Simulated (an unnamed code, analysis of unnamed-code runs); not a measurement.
# Ba2ZnF6 (I4/mmm), nudged elastic band: V_F hop (2.8 Å) (q = +1), part 4 of 4

How high is the barrier when F changes place in Ba2ZnF6 (I4/mmm)? The case: V_F hop (2.8 Å), charge +1, in a cell of 36 host atoms with 1 F taken out.

unnamed code; plane-wave PAW DFT, LDA; nudged elastic band between two relaxed defect structures at fixed charge in a uniform background.

So far, barrier forward (eV): step 4 (nudged elastic band, charge +1) 0.304.

### 5. Single point at the top of the path, LDA

A single point at the top of the band gives the levels near the gap and the populations there.

This step: plane-wave PAW DFT, LDA; single point of a defect supercell on a structure of the LDA path.

qp1.top.probe/input.yaml

```yaml
crystal:
  lattice:
    - [0.0, -8.0738853, 0.0]
    - [8.0738853, 0.0, 0.0]
    - [-2.01847133, 2.01847133, 7.75712553]
  atoms:
    - { symbol: Ba, position: [0.41474467, 0.42228763, 0.70270361] }
    - { symbol: Ba, position: [0.07553512, 0.07432999, 0.29467211] }
[... 6 atom lines left out ...]
    - { symbol: F, position: [-0.00240218, 0.19399467, -0.00194955] }
    - { symbol: Ba, position: [0.41018127, 0.93071347, 0.69213345] }
[... 7 atom lines left out ...]
    - { symbol: F, position: [0.00542728, 0.7896389, 0.01140176] }
[... 2 atom lines left out ...]
    - { symbol: Zn, position: [0.75283625, 0.26109241, -0.00753162] }
[... 1 atom line left out ...]
    - { symbol: F, position: [0.68588188, 0.17678899, 0.75573082] }
    - { symbol: F, position: [0.69713065, -0.16426403, -0.17201219] }
[... 3 atom lines left out ...]
    - { symbol: Ba, position: [0.9273215, 0.9261152, 0.69153083] }
[... 1 atom line left out ...]
    - { symbol: Zn, position: [0.75687802, 0.73836127, 0.01173363] }
    - { symbol: F, position: [0.80113723, 0.83436859, 0.24689377] }
    - { symbol: F, position: [0.80642379, 0.50006604, -0.01277205] }
    - { symbol: F, position: [0.62377151, 0.87386808, 0.50034377] }
[... 1 atom line left out ...]
    - { symbol: F, position: [0.50699544, 0.68439342, -0.00268052] }
total_charge: 1
basis:
  ecutwfc: 420
  xc_grid: 2
hamiltonian:
  xc: lda
kpoints:
  mp_grid: { grid: [1, 1, 1], shift: [0.25, 0.25, 0.25] }
scf:
  occupations: { method: fixed }
  max_iter: 80
output:
  forces: true
  eigenvalues: true
  eigenstates: { localisation: true }
  populations: true
  write_density: true
  write_potential: true
  volumetric_format: npy
  elf: true
checkpoint:
  write: "../qp1.top.probe.run"
  compress: false
  write_wavefunctions: false
  write_every: 100000
```

The run is started by

```bash
dft run input.yaml --threads 4 --pin off --max-ram 7536MiB --backend cpu --events-out ev --progress --plain --runs-dir out
```

Numbers of over 12 decimals in the logs are rounded to 6 here.

Output:

```text
[...]
Crystal: 35 atoms, lattice volume = 505.669 Å³
Basis set: ecut = 420 eV, 9911 PW (Γ), exchange–correlation on 108×108×120 points (8 copies of the dense FFT grid, shifted against one another)
Bands: 179, of which v1, the nominal top of the filled ones, is band 144 counted from 1 (143 counted from 0)
Symmetry: 1 space group operations
[...]
k-points: 1
[...]
SCF iter   1: F=—  HF=-77541.189660 eV  |F-HF|=—  |Δ(HF+E_count)|=         —  Δρ=1.09e-2  dr2=5.10e-1  ethr=1.77e-3  ⟨swp⟩=5.0  Hψ=647  notcnv=0  defer=32
[...]
SCF iter  10: F=-77541.036826 eV  HF=-77541.036826 eV  |F-HF|=3.78e-10  |Δ(HF+E_count)|=   7.28e-8  Δρ=3.36e-6  dr2=5.39e-8  ethr=3.47e-11  ⟨swp⟩=19.0  Hψ=1717  notcnv=0
SCF 1 converged in 10 iterations: F = -77541.036826 eV  dr2 = 5.39e-8
[...]
SCF converged after 10 iterations
Free energy (F): -77541.036826 eV
[...]
atom  24  F     -0.02697791     0.00361289     0.03657274
  [... 3 atoms left out ...]
  atom  28  Ba     0.01239572    -0.01180141    -0.00752149
  [... 1 atom left out ...]
  atom  30  Zn     0.01002941     0.01582187    -0.02086786
  atom  31  F      0.01746262     0.00074055     0.01161990
  atom  32  F     -0.02307208    -0.00556104     0.02071885
  atom  33  F     -0.00270528    -0.00381322     0.01658259
  [... 1 atom left out ...]
  atom  35  F      0.00265007    -0.01450161    -0.02574257
  max |Σ_I F_I| component: 1.92e-5 eV/Å
--- Band table (eV) ---
[...]
--- Löwdin populations: 35 sites ---
  site symbol       q [e]
     0     Ba      8.2221
     1     Ba      8.2271
  [... 7 atoms left out ...]
     9     Ba      8.2227
  [... 7 atoms left out ...]
    17      F      7.7235
  [... 4 atoms left out ...]
    22      F      7.7003
    23      F      7.7233
  [... 3 atoms left out ...]
    27     Ba      8.2238
  [... 1 atom left out ...]
    29     Zn     10.4743
    30      F      7.7111
    31      F      7.7236
    32      F      7.7577
  [... 1 atom left out ...]
    34      F      7.7235
  spilling = 0.008465 (of n_electrons = 288.000000)
[key lines of the parts left out:]
Fermi energy:    5.798050 eV
```

Elapsed: 8 s, on 4 threads of Arm Neoverse V2, shared host; peak memory 0.79 GiB.

Numbers from this step:

```yaml
free_energy: -77541.0368 eV
```

From eigenstates.tsv, first k-point; energies on the run's zero. The participation number counts the atoms that a state is spread over, of 35; bands count from 0.

| spin | band | energy (eV) | occupation | participation | largest share on | share |
| --- | --- | --- | --- | --- | --- | --- |
| both | 138 | 4.923 | 2.00 | 7.2 | F33 | 0.33 |
| both | 139 | 5.000 | 2.00 | 15.7 | F33 | 0.15 |
| both | 140 | 5.047 | 2.00 | 21.8 | F33 | 0.11 |
| both | 141 | 5.422 | 2.00 | 14.4 | Zn21 | 0.11 |
| both | 142 | 5.625 | 2.00 | 13.5 | Zn3 | 0.14 |
| both | 143 | 5.798 | 2.00 | 8.6 | Zn12 | 0.22 |
| both | 144 | 10.980 | 0.00 | 14.5 | Zn21 | 0.16 |
| both | 145 | 11.807 | 0.00 | 15.7 | Zn21 | 0.13 |
| both | 146 | 12.301 | 0.00 | 18.8 | Zn3 | 0.11 |
| both | 147 | 12.791 | 0.00 | 29.5 | Ba19 | 0.07 |
| both | 148 | 12.899 | 0.00 | 21.4 | Ba19 | 0.09 |

Under LDA at one point at (¼, ¼, ¼), the highest filled state is spread over 9 of 35 atoms, and the lowest empty one, 5.18 eV above it, is spread over 15 of 35 atoms.

Löwdin populations of the atoms near the centre, and their excess over far atoms of the same element, which can also hold differences between inequivalent host sites (the log counts sites from 0):

| atom | distance from the centre (Å) | electrons | excess |
| --- | --- | --- | --- |
| F24 | 0.41 | 7.723 | -0.013 |
| Zn30 | 1.52 | 10.474 | -0.017 |
| F18 | 2.39 | 7.724 | -0.013 |
| F35 | 2.65 | 7.723 | -0.013 |
| Ba28 | 2.72 | 8.224 | 0.001 |
| Ba10 | 2.79 | 8.223 | 0.000 |
| F31 | 2.97 | 7.711 | -0.025 |
| F23 | 3.08 | 7.700 | -0.036 |

ELF in the bc plane at fractional x = 0.720, through the centre, with atoms of Zn and F within 0.45 Å of it. It is the smooth field of the valence electrons, not physical close to the nuclei.

Ten even steps from '_' (0.01) to '@' (0.81), each cell a mean:
```
____..::..______..--%%@@%%==....____..::----::
____......____....--%%@@##--........--##%%##==
____..::--::::..__::++**==........==%%@@@@@@++
__..==##%%%%++::____::::..____..--%%@@##@@@@==
__--%%@@%%@@%%--______________..++@@@@@@@@##::
__==@@@@%%@@%%--______________..==%%@@@@**::__
__--%%@@@@@@++__________________::--==::..____
__..++####==..____......______________________
____......____..--++==--..____________..::::..
____________..==##%%##==..__________::==**++--
____________..++%%@@##--____________==##%%##==
____________..++####++..____..______==##%%**--
__..::....____::====..____......____::++++--__
..--====::______________::----::______....____
--******--____________::==++++--..____....____
==####++::..--==::____--**##**==....--++++::__
--++++::..==%%%%**..__--**##++::__==%%@@%%==..
..::....--%%@@@@##::__..--==::__::**@@@@%%++..
______..**%%@@%%++..____________::++%%%%##--__
______::==****==::______________..::--==--..__
______..::::......____..::..__............____
______......__......::++++--....______....____
____..::..______....**%%%%==....______......__
```
Columns run along b (8.1 Å), rows up along c (8.3 Å). Atoms in or near the plane, at fractional coordinates: Zn at (0.26, 0.99), F at (0.18, 0.76), F at (0.84, 0.83), Zn at (0.74, 0.01).

Valence density in the bc plane at fractional x = 0.720, through the centre, with atoms of Zn and F within 0.45 Å of it. It is the smooth field of the valence electrons, not physical close to the nuclei.

Values in units of 1e0 e/Å³, 12 rows by 16 columns, each cell a mean:
```
0.0 0.1 0.4 3.8 8.0 1.2 0.3 0.9 0.9 0.3 0.7 3.7 2.5 0.8 0.5 0.1
0.1 0.1 0.6 1.0 0.6 0.2 0.1 0.2 0.2 0.1 0.1 0.3 1.9 6.6 3.3 0.4
0.1 0.6 4.5 5.4 1.0 0.1 0.0 0.0 0.0 0.0 0.0 0.2 1.8 4.3 1.4 0.2
0.1 0.5 2.2 1.7 0.3 0.1 0.1 0.1 0.0 0.0 0.0 0.1 0.2 0.2 0.1 0.1
0.1 0.1 0.1 0.1 0.1 0.2 0.5 0.3 0.1 0.0 0.0 0.0 0.1 0.2 0.3 0.2
0.1 0.1 0.1 0.1 0.1 0.5 1.0 0.5 0.1 0.1 0.1 0.1 0.1 0.5 0.8 0.3
0.1 0.2 0.2 0.1 0.1 0.2 0.2 0.1 0.1 0.2 0.2 0.1 0.1 0.3 0.3 0.1
0.3 0.4 0.4 0.1 0.1 0.1 0.1 0.1 0.2 0.4 0.3 0.1 0.1 0.1 0.1 0.1
0.2 0.3 0.2 0.3 0.6 0.4 0.1 0.1 0.2 0.3 0.2 0.1 0.4 0.9 0.5 0.2
0.1 0.1 0.1 0.6 1.4 0.7 0.1 0.1 0.1 0.1 0.1 0.2 0.7 1.2 0.5 0.1
0.0 0.0 0.1 0.3 0.6 0.3 0.1 0.1 0.1 0.1 0.1 0.4 0.6 0.4 0.1 0.0
0.0 0.0 0.2 2.2 7.5 1.7 0.3 0.4 0.6 0.3 0.6 6.6 7.1 0.8 0.1 0.0
```
Columns run along b (8.1 Å), rows up along c (8.3 Å). Atoms in or near the plane, at fractional coordinates: Zn at (0.26, 0.99), F at (0.18, 0.76), F at (0.84, 0.83), Zn at (0.74, 0.01).

Electrostatic potential energy in the bc plane at fractional x = 0.720, through the centre, with atoms of Zn and F within 0.45 Å of it. With pseudopotentials it is smooth inside the atoms' cores, unlike the true potential.

Ten even steps from '0' (-29 eV) to '9' (13 eV), each cell a mean:
```
99861001588678620026999
99973114798889742366799
99986568999999887730179
99974589999999999700069
99820179999999999710389
99600289999999999977899
99843799999999999999999
99999999999999999999999
99999999999999999999999
99999999878999999999999
99999999879999999999889
99999999999999999999899
98888999999998889999999
87778999999987789999999
86668999999876678999999
76678999999876789999998
87789989999877889987899
88899857999888899965799
99999767999999999977999
99999888999999998888999
99998766899999986457899
99986312589999851015899
99973000489889720005899
```
Columns run along b (8.1 Å; values clipped at the 3rd and 97th percentile), rows up along c (8.3 Å). Atoms in or near the plane, at fractional coordinates: Zn at (0.26, 0.99), F at (0.18, 0.76), F at (0.84, 0.83), Zn at (0.74, 0.01).

The distance between the highest filled and the lowest empty level goes from 4.97 eV at the start to 5.18 eV at the top.

### 6. Band with another choice: a cutoff far too low

This step: plane-wave PAW DFT, LDA; nudged elastic band between two relaxed defect structures at fixed charge in a uniform background.

qp1.try0/input.yaml

```yaml
crystal:
  lattice:
    - [0.0, -8.0738853, 0.0]
    - [8.0738853, 0.0, 0.0]
    - [-2.01847133, 2.01847133, 7.75712553]
  atoms:
    - { symbol: Ba, position: [0.42042633, 0.41344529, 0.70226542] }
    - { symbol: Ba, position: [0.07738892, 0.07392692, 0.29194321] }
    - { symbol: Zn, position: [0.25194031, 0.25226963, 0.00564054] }
    - { symbol: F, position: [0.31556881, 0.31658828, 0.25054644] }
    - { symbol: F, position: [0.19040977, 0.18597205, 0.75841393] }
    - { symbol: F, position: [0.29034834, 0.00149064, 0.00865271] }
    - { symbol: F, position: [0.12695641, 0.36944828, 0.49700093] }
    - { symbol: F, position: [0.37092692, 0.11883202, 0.49634614] }
    - { symbol: F, position: [-0.0008538, 0.21025014, -0.00065725] }
    - { symbol: Ba, position: [0.41777107, 0.93122688, 0.70653071] }
    - { symbol: Ba, position: [0.0806043, 0.57497586, 0.31222865] }
    - { symbol: Zn, position: [0.24923629, 0.74752231, -0.00542323] }
    - { symbol: F, position: [0.31911624, 0.80245773, 0.23700878] }
    - { symbol: F, position: [0.1822833, 0.6902185, 0.75255957] }
    - { symbol: F, position: [0.20610285, 0.50024497, -0.00072348] }
    - { symbol: F, position: [0.12555507, 0.87508693, 0.49377267] }
    - { symbol: F, position: [0.38616751, 0.62872601, 0.51882018] }
    - { symbol: F, position: [-0.01761542, 0.78621249, -0.01890739] }
    - { symbol: Ba, position: [0.93538155, 0.41553684, 0.70196664] }
    - { symbol: Ba, position: [0.57599588, 0.07588901, 0.3104565] }
    - { symbol: Zn, position: [0.74864344, 0.25086648, -0.00465616] }
    - { symbol: F, position: [0.8111127, 0.32307877, 0.23764847] }
    - { symbol: F, position: [0.68795252, 0.18175981, 0.7528829] }
    - { symbol: F, position: [0.70952932, -0.01187038, -0.01017954] }
    - { symbol: F, position: [0.629212, 0.37996455, 0.51453435] }
    - { symbol: F, position: [0.87835963, 0.12426951, 0.49092406] }
    - { symbol: F, position: [0.50084544, 0.29288475, 0.00062581] }
    - { symbol: Ba, position: [0.93265613, 0.93243966, 0.69752469] }
    - { symbol: Ba, position: [0.5753489, 0.57318326, 0.30855637] }
    - { symbol: Zn, position: [0.75210612, 0.75341114, 0.01366542] }
    - { symbol: F, position: [0.8052859, 0.80039845, 0.25561954] }
    - { symbol: F, position: [0.77243565, 0.50518044, -0.03972676] }
    - { symbol: F, position: [0.62754165, 0.87164309, 0.51656403] }
    - { symbol: F, position: [0.87155445, 0.62528652, 0.51681415] }
    - { symbol: F, position: [0.5024465, 0.71105697, -0.04039859] }
total_charge: 1
basis:
  ecutwfc: 250
  xc_grid: 2
hamiltonian:
  xc: lda
kpoints:
  mp_grid: { grid: [1, 1, 1], shift: [0.25, 0.25, 0.25] }
scf:
  occupations: { method: fixed }
  max_iter: 80
output:
  forces: true
neb:
  images: 5
  f_tol: 0.05
  climbing: true
  initial_path: idpp
  max_iterations: 15
  order_check: false
  final_atoms:
    - { symbol: Ba, position: [0.41826837, 0.42635376, 0.70408967] }
    - { symbol: Ba, position: [0.07833045, 0.07715748, 0.30199826] }
[... 6 atom lines left out ...]
    - { symbol: F, position: [0.00014182, 0.19620889, 0.00259215] }
    - { symbol: Ba, position: [0.41690576, 0.92094125, 0.69174574] }
[... 7 atom lines left out ...]
    - { symbol: F, position: [0.00072082, 0.80437464, 1.724e-05] }
[... 2 atom lines left out ...]
    - { symbol: Zn, position: [0.75646205, 0.26433913, 0.00018922] }
[... 1 atom line left out ...]
    - { symbol: F, position: [0.68657029, 0.14982685, 0.76977306] }
    - { symbol: F, position: [0.6900081, -0.27663368, -0.23477394] }
[... 3 atom lines left out ...]
    - { symbol: Ba, position: [0.92668387, 0.92192968, 0.69223002] }
[... 1 atom line left out ...]
    - { symbol: Zn, position: [0.7557965, 0.73694488, -0.00103766] }
    - { symbol: F, position: [0.8015431, 0.85105427, 0.2292197] }
    - { symbol: F, position: [0.81327269, 0.50020098, -0.00235212] }
    - { symbol: F, position: [0.62547821, 0.87157745, 0.49514386] }
[... 1 atom line left out ...]
    - { symbol: F, position: [0.50678888, 0.69674272, -0.00153928] }
```

Output:

```text
[... repeated set-up lines and file paths are left out, and long positions are rounded to six places ...]
Warning: neb: disabling space-group detection — the band's intermediate images generally break the endpoint symmetry, so the full k-mesh is solved, and no spatial operation symmetrises the density, except that a semilocal band can use its path's symmetry [...]
Warning: basis.ecutwfc = 250 eV is below the records' recommended 420 eV, and the density's cutoff is lower with it unless basis.ecutrho_ratio is high enough to keep the records' density cutoff: compare with a run at a higher cutoff
Engine: dft, aarch64-unknown-linux-gnu
Pseudopotentials: kind: paw
Pseudopotential: Ba, paw, valence charge 10, recommended cutoff 420 eV (normal), Ba.paw
Pseudopotential: Zn, paw, valence charge 12, recommended cutoff 420 eV (normal), Zn.paw
Pseudopotential: F, paw, valence charge 7, recommended cutoff 420 eV (normal), F.paw
Functional definition: SPW92
  exchange = slater_x
  correlation = pw_c
parallel-image band execution: 4 concurrent image workers
NEB image 0
Crystal: 35 atoms, lattice volume = 505.669 Å³
Basis set: ecut = 250 eV, 4545 PW (Γ), exchange–correlation on 90×90×90 points (8 copies of the dense FFT grid, shifted against one another)
Bands: 179, of which v1, the nominal top of the filled ones, is band 144 counted from 1 (143 counted from 0)
Symmetry: 1 space group operations
k-points: 1
Non-local potential: Ba, projectors of the file, l = 0: 3, l = 1: 2, l = 2: 2, l = 3: 2
Non-local potential: Zn, projectors of the file, l = 0: 2, l = 1: 2, l = 2: 3, l = 3: 1
Non-local potential: F, projectors of the file, l = 0: 2, l = 1: 2, l = 2: 1
[...]
E_vxc        = -3735.193859  (∫ρ·V_xc dr)
  E_paw        = -51784.904482  (= ΣΔE_a)
  E_vpaw       = -3504.102492  (= ΣTr[D̂ρ^β])
  E_aug_tail   = 0.032168  (compensation charges beyond the density's cutoff)
  E_ewald      = -19691.639125
  E_core_change = 11.093480  (= ΣΔE_core)
  E_smearing   = -0.000000  (= −TS)
  E_closure    = 0.000000  (closes the sum)
  E_deformation_potential = 17.065913  (in the stress; not in F)
  Σ components = -77467.327261   (vs F -77467.327261, Δ=0.00e0)
--- Forces (eV/Å), atoms counted from 1 ---
  atom   1  Ba    -0.04147527     0.09880221     0.14406586
  atom   2  Ba    -0.05199391     0.03158761     0.14831172
  [... 7 atoms left out ...]
  atom  10  Ba     0.04090820     0.02797023    -0.24890276
  [... 7 atoms left out ...]
  atom  18  F     -0.14287569    -0.09234755     0.03061243
  [... 4 atoms left out ...]
  atom  23  F     -0.18999610     0.03737617     0.13648203
  atom  24  F      0.25488770     0.04886573     0.14531735
  [... 3 atoms left out ...]
  atom  28  Ba     0.02154951     0.06923208    -0.19292036
  [... 1 atom left out ...]
  atom  30  Zn    -0.03273399    -0.25336502     0.06321293
  atom  31  F      0.26607570     0.05109828    -0.15350979
  atom  32  F      0.00447317    -0.00387574    -0.06823076
  atom  33  F      0.12129954    -0.01448784     0.08779312
  [... 1 atom left out ...]
  atom  35  F     -0.84633547     0.16454510     0.03535265
  max |Σ_I F_I| component: 3.81e-5 eV/Å
--- Band table (eV) ---
  k-point 0: bands = ["-18.0031", "-17.8256", "-17.7815", "-17.6905", [... 171 left out ...] "15.6731", "15.7658", "15.8978", "15.9736"]
End of that report.
this run last wrote the band of iteration 15 to <dir>
Error: NEB band did not converge after 15 iterations: max|band force component| = 7.59e-1 eV/Å (threshold 5.0e-2); [...]
this run wrote the band of iteration 15 to <dir> as well, whether or not its events were kept: a new run's `neb.initial_path` can list its `images[].positions_ang`
a run's events are kept only if it was started with --events-out <file>, and are in that file
[key lines of the parts left out:]
Free energy (F): -77467.327261 eV
Fermi energy:    5.334098 eV
```

Elapsed: 4.2 min, on 4 threads; peak memory 1.3 GiB.

The run stopped before the relaxation met all its tests.

The program's message: “Error: NEB band did not converge after 15 iterations: max|band force component| = 7.59e-1 eV/Å (threshold 5.0e-2); [...]”

The fault put into the input: a cutoff far too low.

What was changed: a cutoff far too low.

Cause: the basis is far too small for these potentials. Fix: go back to the recommended cutoff.

### 7. Results

```json
{"barrier forward": "0.30 eV", "barrier backward": "0.11 eV", "end less start": "0.19 eV", "hop length": "2.44 Å", "band iterations, as the log counts them": "6"}
```

**Reading.** The top of the band lies 0.30 eV above the start and 0.11 eV above the end. With an assumed prefactor of 1e13 per second it gives one hop a second along this one path at about 120 K; whether such hops link up through the crystal wasn't checked. At the top F24 stands 1.84 Å from its nearest Zn, 0.14 Å closer than at the start. The order of the top as a saddle was not checked for all atoms, so a bent path could be lower. No image-charge correction is applied; it largely cancels along a path if the charge stays localised alike. What this leaves open: one k-point off the zone centre stands for the whole zone; periodic copies of the defect are only 8.1 Å apart; spin–orbit coupling, which can matter with heavy atoms, is left out.

[Logs are printed without paths, hosts, clocks, repeated set-up lines and the standing remarks that a program may print on its own settings, such as how far it seeks lower states.]

[Hosts, paths, dates, database ids (printed as entryN), source tags and the programs' standing remarks are cut or masked in the printed files.]
